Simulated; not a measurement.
Records of electronic-structure calculations.

### Amorphous Si (76 atoms): a short ab initio trajectory

The cell holds 76 atoms: 76 Si. Cell: a = 11.660 Å, b = 11.660 Å, c = 11.660 Å, α = 90.0°, β = 90.0°, γ = 90.0°. 76 atoms (76 Si) placed at random at 2.24 g/cm^3, melted at 2500 K for 10 ps at fixed volume with the modified Tersoff potential (Kumagai, Izumi, Hara and Sakai, Comput. Mater. Sci. 39, 457 (2007)). Quenched from 2500 K to 100 K at 50 K/ps and fixed volume, annealed at 700 K for 50 ps, held 5 ps, then minimised at fixed cell.

```yaml
method: Kohn-Sham DFT, PBE, PAW (set soft_2), plane waves
program: unnamed code
settings_of_one_run: cutoff 420 eV, 1×1×1 k-mesh, Fermi-Dirac occupations, smearing width 0.025 eV
cost: 2 runs, 14 min in all on 4 threads of Arm Neoverse V2, shared host (the runs of this entry)
notes: One k-point samples the zone, so gaps and level spacings can miss the band edges. The run spans 0.38 ps, too short for its means to be equilibrium values. The highest filled and lowest empty levels differ by 0.311 eV (at Γ alone); a semilocal functional tends to put such gaps too low. In a disordered cell it changes from sample to sample, and tail or defect levels can set it. The pressure of a single frame lacks the kinetic term, about 0.34 GPa here. Only the Γ point is sampled, in a cell whose shortest periodic width is 12 Å.
mean_temperature_second_half: 512.6 K
temperature_swing_second_half: 49.28 K
slope_of_the_conserved_energy_against_time_by_least_squares: 0.0286 meV/atom/ps
free_energy_per_atom: -635.4781 eV/atom
pressure: -0.9494 GPa
r_m_s_force_component: 0.6823 eV/Å
spacing_of_highest_filled_and_lowest_empty_level: 0.3111 eV
wall_time_of_the_2_dft_runs: 14 min
```

Over the second half of 378 fs the temperature averages 513 K with swings of 49 K r.m.s. The conserved energy stays within 0.38 meV/atom, peak to peak. The mean temperature of 513 K lies well off the 900 K of the input: without a thermostat, part of the starting kinetic energy flows into potential energy (about half from a start near a minimum).

[Logs are printed without paths, hosts, clocks, repeated set-up lines and the standing remarks that a program may print on its own settings, such as how far it seeks lower states.]

[Hosts, paths, dates, database ids (printed as entryN), source tags and the programs' standing remarks are cut or masked in the printed files.]
